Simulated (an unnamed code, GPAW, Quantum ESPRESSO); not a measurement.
# Bands by layer and vacuum level of monolayer Y2CI2, part 5 of 8

How far below the vacuum do the levels of monolayer Y2CI2 lie, and where along the normal do they sit? Spin–orbit coupling is left out of the bands unless a step names it.

unnamed code, Quantum ESPRESSO 7.5 and GPAW 26.7.0; DFT, LDA, plane-wave PAW, default files, scalar-relativistic (the session's first sound run).

So far. Step 2 (The crystal that the slab is cut from): At this lattice the functional leaves a pressure of -4.0 GPa, which narrows the bands against the functional's own equilibrium. Step 4 (Layer-resolved bands, DOS and potential): The largest force component on a free atom is 0.117 eV/Å. The relaxation held a dispersion term that this run leaves out, so the two needn't agree; the term doesn't enter the levels.

## Step 7: Projected DOS and spectra

Level of this step: DFT, LDA, plane waves, ultrasoft GBRV pseudopotentials, scalar-relativistic (Quantum ESPRESSO).

projwfc.x splits the states by atom and shell, which the spectra need, since each shell has its own cross section.

projwfc.in reads:

```
&projwfc
  prefix = 'pes'
  outdir = './tmp'
  filpdos = 'pes'
  ngauss = 0
  degauss = 0.00882
  DeltaE = 0.05
  Emin = -28.73
  Emax = 13.27
/
```

Launch:

```bash
$ OMP_NUM_THREADS=1 mpirun -n 8 projwfc.x -in projwfc.in > projwfc.out
```

The program printed:

```text
[banner, memory and clock lines left out]
Program PROJWFC v.7.5 starts

          URL

     ./tmp/pes.save/

     IMPORTANT: XC functional enforced from input :
     Exchange-correlation= PZ
                           (   1   1   0   0   0   0   0)
     Any further DFT definition will be discarded
     Please, verify this is what you really want

     Check: negative core charge=   -0.000002

     negative rho (up, down):  2.781E-04 0.000E+00

     Gaussian broadening (read from input): ngauss,degauss=   0    0.008820

     Calling projwave ....
     one sub-group per band group will be used

     linear algebra parallelized on   4 procs

  Problem Sizes
  natomwfc =           38
  nx       =           19
  nbnd     =           28
  nkstot   =           19
  npwx     =         1000
  nkb      =           80

     Atomic states used for projection
     (read from pseudopotential files):

     state #   1: atom   1 (I  ), wfc  1 (l=0 m= 1)
     state #   2: atom   1 (I  ), wfc  2 (l=1 m= 1)
     state #   3: atom   1 (I  ), wfc  2 (l=1 m= 2)
     state #   4: atom   1 (I  ), wfc  2 (l=1 m= 3)
     state #   5: atom   2 (Y  ), wfc  1 (l=0 m= 1)
     state #   6: atom   2 (Y  ), wfc  2 (l=1 m= 1)
     state #   7: atom   2 (Y  ), wfc  2 (l=1 m= 2)
     state #   8: atom   2 (Y  ), wfc  2 (l=1 m= 3)
     state #   9: atom   2 (Y  ), wfc  3 (l=2 m= 1)
     state #  10: atom   2 (Y  ), wfc  3 (l=2 m= 2)
     state #  11: atom   2 (Y  ), wfc  3 (l=2 m= 3)
     state #  12: atom   2 (Y  ), wfc  3 (l=2 m= 4)
     state #  13: atom   2 (Y  ), wfc  3 (l=2 m= 5)
     state #  14: atom   2 (Y  ), wfc  4 (l=0 m= 1)
     state #  15: atom   2 (Y  ), wfc  5 (l=1 m= 1)
     state #  16: atom   2 (Y  ), wfc  5 (l=1 m= 2)
     state #  17: atom   2 (Y  ), wfc  5 (l=1 m= 3)
     state #  18: atom   3 (C  ), wfc  1 (l=0 m= 1)
     state #  19: atom   3 (C  ), wfc  2 (l=1 m= 1)
     state #  20: atom   3 (C  ), wfc  2 (l=1 m= 2)
     state #  21: atom   3 (C  ), wfc  2 (l=1 m= 3)
     state #  22: atom   4 (Y  ), wfc  1 (l=0 m= 1)
     state #  23: atom   4 (Y  ), wfc  2 (l=1 m= 1)
     state #  24: atom   4 (Y  ), wfc  2 (l=1 m= 2)
     state #  25: atom   4 (Y  ), wfc  2 (l=1 m= 3)
     state #  26: atom   4 (Y  ), wfc  3 (l=2 m= 1)
     state #  27: atom   4 (Y  ), wfc  3 (l=2 m= 2)
     state #  28: atom   4 (Y  ), wfc  3 (l=2 m= 3)
     state #  29: atom   4 (Y  ), wfc  3 (l=2 m= 4)
     state #  30: atom   4 (Y  ), wfc  3 (l=2 m= 5)
     state #  31: atom   4 (Y  ), wfc  4 (l=0 m= 1)
     state #  32: atom   4 (Y  ), wfc  5 (l=1 m= 1)
     state #  33: atom   4 (Y  ), wfc  5 (l=1 m= 2)
     state #  34: atom   4 (Y  ), wfc  5 (l=1 m= 3)
     state #  35: atom   5 (I  ), wfc  1 (l=0 m= 1)
     state #  36: atom   5 (I  ), wfc  2 (l=1 m= 1)
     state #  37: atom   5 (I  ), wfc  2 (l=1 m= 2)
     state #  38: atom   5 (I  ), wfc  2 (l=1 m= 3)

 k =   0.0000000000  0.0000000000  0.0000000000
==== e(   1) =   -40.25274 eV ====
     psi = 0.464*[#   5]+0.464*[#  22]+0.017*[#  14]+0.017*[#  15]+0.017*[#  31]
          +0.017*[#  32]+0.002*[#   2]+0.002*[#  36]
    |psi|^2 = 1.000
==== e(   2) =   -40.17755 eV ====
     psi = 0.448*[#   5]+0.448*[#  22]+0.031*[#  15]+0.031*[#  32]+0.011*[#  19]
          +0.007*[#   9]+0.007*[#  26]+0.005*[#  14]+0.005*[#  31]+0.002*[#   2]
          +0.002*[#  36]
    |psi|^2 = 1.000
==== e(   3) =   -20.69272 eV ====
     psi = 0.472*[#   6]+0.472*[#  23]+0.016*[#  15]+0.016*[#  32]+0.009*[#  18]
          +0.004*[#   2]+0.004*[#  36]+0.003*[#   1]+0.003*[#  35]
    |psi|^2 = 1.000
==== e(   4) =   -20.20674 eV ====
     psi = 0.246*[#   7]+0.246*[#   8]+0.246*[#  24]+0.246*[#  25]+0.004*[#  16]
          +0.004*[#  17]+0.004*[#  33]+0.004*[#  34]
    |psi|^2 = 1.000
==== e(   5) =   -20.20674 eV ====
     psi = 0.246*[#   7]+0.246*[#   8]+0.246*[#  24]+0.246*[#  25]+0.004*[#  16]
          +0.004*[#  17]+0.004*[#  33]+0.004*[#  34]
    |psi|^2 = 1.000
==== e(   6) =   -20.20527 eV ====
     psi = 0.482*[#   6]+0.482*[#  23]+0.010*[#  14]+0.010*[#  31]+0.004*[#   1]
          +0.004*[#  35]+0.003*[#   2]+0.003*[#  36]+0.001*[#  19]
    |psi|^2 = 1.000
==== e(   7) =   -20.11965 eV ====
     psi = 0.242*[#   7]+0.242*[#   8]+0.242*[#  24]+0.242*[#  25]+0.006*[#  16]
          +0.006*[#  17]+0.006*[#  33]+0.006*[#  34]+0.004*[#  20]+0.004*[#  21]

    |psi|^2 = 1.000
==== e(   8) =   -20.11965 eV ====
     psi = 0.242*[#   7]+0.242*[#   8]+0.242*[#  24]+0.242*[#  25]+0.006*[#  16]
          +0.006*[#  17]+0.006*[#  33]+0.006*[#  34]+0.004*[#  20]+0.004*[#  21]

    |psi|^2 = 1.000
==== e(   9) =   -12.15672 eV ====
     psi = 0.335*[#   1]+0.335*[#  35]+0.095*[#  14]+0.095*[#  31]+0.058*[#  15]
          +0.058*[#  32]+0.005*[#   6]+0.005*[#  18]+0.005*[#  23]+0.003*[#   9]
          +0.003*[#  26]+0.001*[#   5]+0.001*[#  22]
    |psi|^2 = 1.000
==== e(  10) =   -12.10431 eV ====
     psi = 0.327*[#   1]+0.327*[#  35]+0.127*[#  15]+0.127*[#  32]+0.032*[#  14]
          +0.032*[#  31]+0.008*[#   6]+0.008*[#  23]+0.003*[#   5]+0.003*[#  22]
          +0.003*[#   9]+0.003*[#  26]
    |psi|^2 = 1.000
==== e(  11) =    -7.18428 eV ====
     psi = 0.469*[#  18]+0.118*[#  14]+0.118*[#  31]+0.092*[#  15]+0.092*[#  32]
          +0.020*[#   5]+0.020*[#  22]+0.015*[#   6]+0.015*[#  23]+0.007*[#   9]
          +0.007*[#  26]+0.007*[#   1]+0.007*[#  35]+0.006*[#   2]+0.006*[#  36]

    |psi|^2 = 0.999
==== e(  12) =    -3.03189 eV ====
     psi = 0.275*[#   2]+0.275*[#  36]+0.100*[#  19]+0.094*[#   9]+0.094*[#  26]
          +0.048*[#  14]+0.048*[#  31]+0.011*[#   1]+0.011*[#  35]+0.010*[#   5]
          +0.010*[#  22]+0.007*[#  15]+0.007*[#  32]+0.003*[#   6]+0.003*[#  23]

    |psi|^2 = 0.997
==== e(  13) =    -2.22688 eV ====
     psi = 0.426*[#   2]+0.426*[#  36]+0.083*[#  18]+0.012*[#  14]+0.012*[#  31]
          +0.006*[#   9]+0.006*[#  26]+0.004*[#   6]+0.004*[#  23]+0.004*[#   1]
          +0.004*[#  35]+0.003*[#   5]+0.003*[#  22]
    |psi|^2 = 0.994
==== e(  14) =    -0.35864 eV ====
     psi = 0.150*[#  20]+0.150*[#  21]+0.076*[#  12]+0.076*[#  13]+0.076*[#  29]
          +0.076*[#  30]+0.072*[#   3]+0.072*[#   4]+0.072*[#  37]+0.072*[#  38]
          +0.026*[#  10]+0.026*[#  11]+0.026*[#  27]+0.026*[#  28]
    |psi|^2 = 0.998
==== e(  15) =    -0.35864 eV ====
     psi = 0.150*[#  20]+0.150*[#  21]+0.076*[#  12]+0.076*[#  13]+0.076*[#  29]
          +0.076*[#  30]+0.072*[#   3]+0.072*[#   4]+0.072*[#  37]+0.072*[#  38]
          +0.026*[#  10]+0.026*[#  11]+0.026*[#  27]+0.026*[#  28]
    |psi|^2 = 0.998
==== e(  16) =    -0.24179 eV ====
     psi = 0.303*[#  19]+0.191*[#   2]+0.191*[#  36]+0.141*[#   9]+0.141*[#  26]
          +0.005*[#  14]+0.005*[#  31]+0.004*[#   5]+0.004*[#  22]+0.002*[#  15]
[...]
+0.002*[#  37]+0.002*[#  38]
[...]
+0.005*[#  14]+0.005*[#  31]+0.002*[#  15]+0.002*[#  32]
[...]
+0.022*[#  14]+0.022*[#  31]+0.021*[#  15]+0.021*[#  32]
[...]
+0.002*[#  22]
[...]
+0.033*[#  37]+0.033*[#  38]
[...]
+0.033*[#  37]+0.033*[#  38]
[...]
+0.004*[#  16]+0.004*[#  17]+0.004*[#  33]+0.004*[#  34]
[...]
k =   0.0000000000  0.0962250449  0.0000000000
[...]
+0.001*[#   2]+0.001*[#  36]
[...]
+0.002*[#   2]+0.002*[#  36]+0.001*[#  15]+0.001*[#  32]
[...]
+0.004*[#  17]+0.004*[#  33]+0.004*[#  34]
[...]
+0.003*[#  14]+0.003*[#  31]+0.002*[#  20]+0.002*[#  21]
[...]
+0.001*[#   5]+0.001*[#  22]
[...]
+0.002*[#  34]
[...]
+0.001*[#  29]+0.001*[#  30]
[...]
+0.002*[#  16]+0.002*[#  17]+0.002*[#  33]+0.002*[#  34]
[...]
+0.001*[#  37]+0.001*[#  38]
[...]
+0.002*[#  23]
[...]
+0.028*[#  10]+0.028*[#  11]+0.028*[#  27]+0.028*[#  28]
[...]
+0.004*[#  22]+0.004*[#  35]
[...]
+0.003*[#  32]
[...]
+0.013*[#  27]+0.013*[#  28]
[...]
+0.006*[#   2]+0.006*[#  36]+0.003*[#  18]
[...]
+0.003*[#  17]+0.003*[#  33]+0.003*[#  34]
[...]
+0.001*[#  14]+0.001*[#  31]+0.001*[#   1]+0.001*[#  35]
[...]
+0.007*[#  37]+0.007*[#  38]+0.002*[#  20]+0.002*[#  21]
[...]
+0.002*[#  34]
[...]
+0.002*[#   1]+0.002*[#  35]
[...]
+0.001*[#   4]+0.001*[#  37]+0.001*[#  38]
[...]
+0.033*[#  37]+0.033*[#  38]+0.002*[#  20]+0.002*[#  21]
[...]
+0.002*[#   3]+0.002*[#   4]+0.002*[#  37]+0.002*[#  38]
[...]
k =   0.0000000000  0.1924500897  0.0000000000
[...]
+0.001*[#  14]+0.001*[#  31]
[...]
+0.001*[#  21]
[...]
+0.002*[#  35]+0.001*[#   9]
[...]
+0.001*[#  15]+0.001*[#  26]+0.001*[#  32]+0.001*[#  35]
[...]
+0.003*[#  25]
[...]
+0.001*[#   8]+0.001*[#  24]+0.001*[#  25]
[...]
+0.001*[#  34]
[...]
+0.001*[#  36]
[...]
+0.002*[#  17]+0.002*[#  33]+0.002*[#  34]
[...]
k =   0.0000000000  0.2886751346  0.0000000000
[...]
+0.001*[#  13]+0.001*[#  29]+0.001*[#  30]
[...]
+0.002*[#  25]+0.001*[#   6]+0.001*[#  23]
[...]
+0.002*[#  34]
[...]
+0.002*[#  31]
[...]
+0.002*[#  34]
[...]
+0.002*[#  34]
[...]
k =   0.0000000000  0.3849001795  0.0000000000
[...]
+0.002*[#  30]
[...]
+0.001*[#  38]
[...]
k =   0.0000000000  0.4811252244  0.0000000000
[...]
k =   0.0000000000 -0.5773502692  0.0000000000
[...]
k =   0.0833333333  0.1443375673  0.0000000000
[...]
+0.002*[#  32]+0.002*[#   9]+0.002*[#  26]
[...]
k =   0.0833333333  0.2405626122  0.0000000000
[...]
+0.001*[#  36]
[...]
+0.001*[#  36]
[...]
+0.001*[#   4]+0.001*[#  37]+0.001*[#  38]
[...]
+0.001*[#  25]
[...]
+0.002*[#  17]+0.002*[#  20]+0.002*[#  21]+0.002*[#  23]+0.002*[#  33
[... cut ...]
eV ====
[...]
+0.003*[#   8]+0.003*[#  24]+0.003*[#  25]
[...]
+0.002*[#  31]+0.001*[#  15]+0.001*[#  32]
[...]
+0.001*[#  13]+0.001*[#  29]+0.001*[#  30]
[...]
+0.001*[#   5]+0.001*[#  22]
[...]
+0.002*[#  32]
[...]
+0.001*[#  17]+0.001*[#  33]+0.001*[#  34]
[...]
+0.002*[#  15]+0.002*[#  32]
[...]
+0.003*[#   5]+0.003*[#  22]
[...]
+0.001*[#  22]+0.001*[#  18]
[...]
k =   0.1666666667  0.2886751346  0.0000000000
[...]
+0.002*[#  14]+0.002*[#  31]
[...]
+0.005*[#  34]
[...]
+0.001*[#   1]
[...]
+0.001*[#  36]
[...]
+0.001*[#  38]
[...]
+0.001*[#  24]+0.001*[#  25]
[...]
+0.001*[#  24]+0.001*[#  25]
[...]
+0.002*[#   1]+0.002*[#  35]+0.001*[#   9]+0.001*[#  26]
[...]
+0.004*[#   5]+0.004*[#  22]+0.002*[#   6]+0.002*[#  23]
[...]
+0.002*[#   5]+0.002*[#  22]+0.001*[#   6]+0.001*[#  23]
[...]
+0.003*[#  33]+0.003*[#  34]+0.002*[#  15]+0.002*[#  32]
[...]
==== e(  17) =    -0.61235 eV ====
     psi = 0.203*[#   3]+0.203*[#   4]+0.203*[#  37]+0.203*[#  38]+0.019*[#  10]
[...]
+0.004*[#  34]+0.003*[#  20]+0.003*[#  21]
    |psi|^2 = 0.993
==== e(  18) =    -0.07106 eV ====
     psi = 0.210*[#  20]+0.210*[#  21]+0.098*[#   2]+0.098*[#  36]+0.035*[#  12]
[...]
+0.001*[#   7]+0.001*[#   8]
    |psi|^2 = 0.996
==== e(  19) =     0.11530 eV ====
     psi = 0.444*[#  19]+0.115*[#   9]+0.115*[#  26]+0.057*[#   2]+0.057*[#  36]
[...]
+0.002*[#  24]+0.002*[#  25]+0.002*[#   5]+0.002*[#  22]
    |psi|^2 = 0.997
==== e(  20) =     0.34018 eV ====
     psi = 0.257*[#  20]+0.257*[#  21]+0.059*[#  10]+0.059*[#  11]+0.059*[#  27]
[...]
|psi|^2 = 0.996
==== e(  21) =     2.54884 eV ====
     psi = 0.132*[#  12]+0.132*[#  13]+0.132*[#  29]+0.132*[#  30]+0.100*[#   9]
[...]
+0.004*[#  32]+0.001*[#   1]+0.001*[#  35]
    |psi|^2 = 0.971
==== e(  22) =     3.41371 eV ====
     psi = 0.113*[#   9]+0.113*[#  26]+0.081*[#  12]+0.081*[#  13]+0.081*[#  29]
[...]
+0.009*[#  21]+0.003*[#   2]+0.003*[#  36]+0.002*[#  18]
    |psi|^2 = 0.974
==== e(  23) =     4.65583 eV ====
     psi = 0.171*[#   9]+0.171*[#  26]+0.045*[#  12]+0.045*[#  13]+0.045*[#  29]
          +0.045*[#  30]+0.042*[#  10]+0.042*[#  11]+0.042*[#  27]+0.042*[#  28]
          +0.025*[#   2]+0.025*[#  36]+0.011*[#   3]+0.011*[#   4]+0.011*[#  37]
          +0.011*[#  38]+0.011*[#  16]+0.011*[#  17]+0.011*[#  33]+0.011*[#  34]
          +0.009*[#   1]+0.009*[#  35]+0.004*[#  15]+0.004*[#  32]+0.003*[#  18]
          +0.003*[#  20]+0.003*[#  21]+0.001*[#   5]+0.001*[#  22]
    |psi|^2 = 0.864
==== e(  24) =     5.40550 eV ====
     psi = 0.104*[#  10]+0.104*[#  11]+0.104*[#  27]+0.104*[#  28]+0.053*[#   9]
          +0.053*[#  26]+0.036*[#  12]+0.036*[#  13]+0.036*[#  29]+0.036*[#  30]
          +0.023*[#   2]+0.023*[#  36]+0.022*[#  19]+0.019*[#   3]+0.019*[#   4]
          +0.019*[#  37]+0.019*[#  38]+0.013*[#   1]+0.013*[#  35]+0.005*[#  20]
          +0.005*[#  21]+0.004*[#  16]+0.004*[#  17]+0.004*[#  33]+0.004*[#  34]
          +0.002*[#  15]+0.002*[#  32]+0.001*[#   5]+0.001*[#  22]
    |psi|^2 = 0.873
==== e(  25)
```

This step gave:

```
gap from the DOS mesh                          : 0.198 eV
share of occupied states in no projected shell : 0.0019 of the occupied states in the window
```

Simulated valence spectra by photon energy, shown to 13 eV, since a deeper line would dwarf them at some energies; the 100 % can be that line's tail at the edge; this run's widths, added to any smearing of the DOS itself: Gaussian 0.35 eV, Lorentzian 0.2 eV plus 0.03 an eV of depth. The intensity by binding energy, zero at the valence-band maximum; values in % of the maximum within 13 eV:

```tsv
binding energy (eV)	21.2 eV	60 eV	1486.7 eV	5950 eV
-1.0	1.89	1.84	1.65	1.12
-0.5	3.41	3.22	2.67	1.79
0.0	11.8	11.0	8.31	5.57
0.5	49.4	46.6	26.5	15.7
1.0	92.3	83.7	52.5	31.0
1.5	99.6	87.2	76.5	51.9
2.0	68.9	59.3	65.1	47.5
2.5	60.4	53.3	62.5	47.1
3.0	94.5	84.7	99.6	75.8
3.5	77.8	70.0	81.6	61.8
4.0	57.8	51.4	60.9	46.2
4.5	41.5	36.2	43.7	32.9
5.0	11.8	10.6	12.7	9.46
5.5	3.83	3.96	4.52	3.33
6.0	2.26	2.81	2.99	2.14
6.5	1.76	2.80	2.62	1.77
7.0	2.02	4.31	3.20	1.85
7.5	5.78	15.1	8.46	3.51
8.0	10.6	31.0	16.3	6.55
8.5	3.42	11.3	6.63	3.47
9.0	1.15	3.92	3.01	2.07
9.5	0.670	2.82	2.59	2.11
10.0	0.479	2.89	2.84	2.57
10.5	0.375	3.67	3.60	3.54
11.0	0.308	5.66	5.35	5.65
11.5	-	11.4	10.2	11.5
12.0	-	36.8	31.5	36.8
12.5	-	97.3	82.0	97.3
```

Maxima picked by a test of local sharpness, so broad peaks and shoulders can be missing; peaks within 0.45 eV of a curve's cut are left out. Valence peaks, by row:

```tsv
photon energy (eV)	binding energy (eV)	height (% of the maximum within 13 eV)	main shell	its share (%)
21.2	7.909	11.33	Y 4d	56.86
21.2	3.009	94.85	I 5p	86.79
21.2	1.459	100	I 5p	56.56
60	21.51	102.9	Y 4p	96.83
60	12.61	100	I 5s	98.17
60	7.909	32.13	C 2s	87.58
60	3.059	85.13	I 5p	85.37
60	1.459	87.76	I 5p	56.96
1487	21.51	418.6	Y 4p	99.43
1487	12.61	84.31	I 5s	94.9
1487	7.909	16.86	C 2s	58.11
1487	3.009	100	I 5p	88.46
1487	1.609	78.7	I 5p	83.7
5950	21.51	225.3	Y 4p	99.22
5950	12.61	100	I 5s	97.98
5950	7.959	6.616	C 2s	45.38
5950	3.059	76.07	I 5p	90.4
5950	1.659	54.88	I 5p	94.24
```

Spectra as before, but with a recipe of its own (widths, and in some runs the light), which changes peak heights and what is resolved: Gaussian 0.35 eV, Lorentzian 0.2 eV plus 0.03 times the binding energy, linear light, analyser at 10°, emission 75° from the normal, Fermi edge at 300 K; some photon energies differ too.

[end of part 5 of 8]

[Logs are printed without paths, hosts, clocks, repeated set-up lines and the standing remarks that a program may print on its own settings, such as how far it seeks lower states.]

[Hosts, paths, dates, database ids (printed as entryN), source tags and the programs' standing remarks are cut or masked in the printed files.]

[Maps of the electrostatic potential energy from the unnamed code leave out the sawtooth potential of an applied field or a dipole correction, so their vacuum need not be flat; work functions include it.]
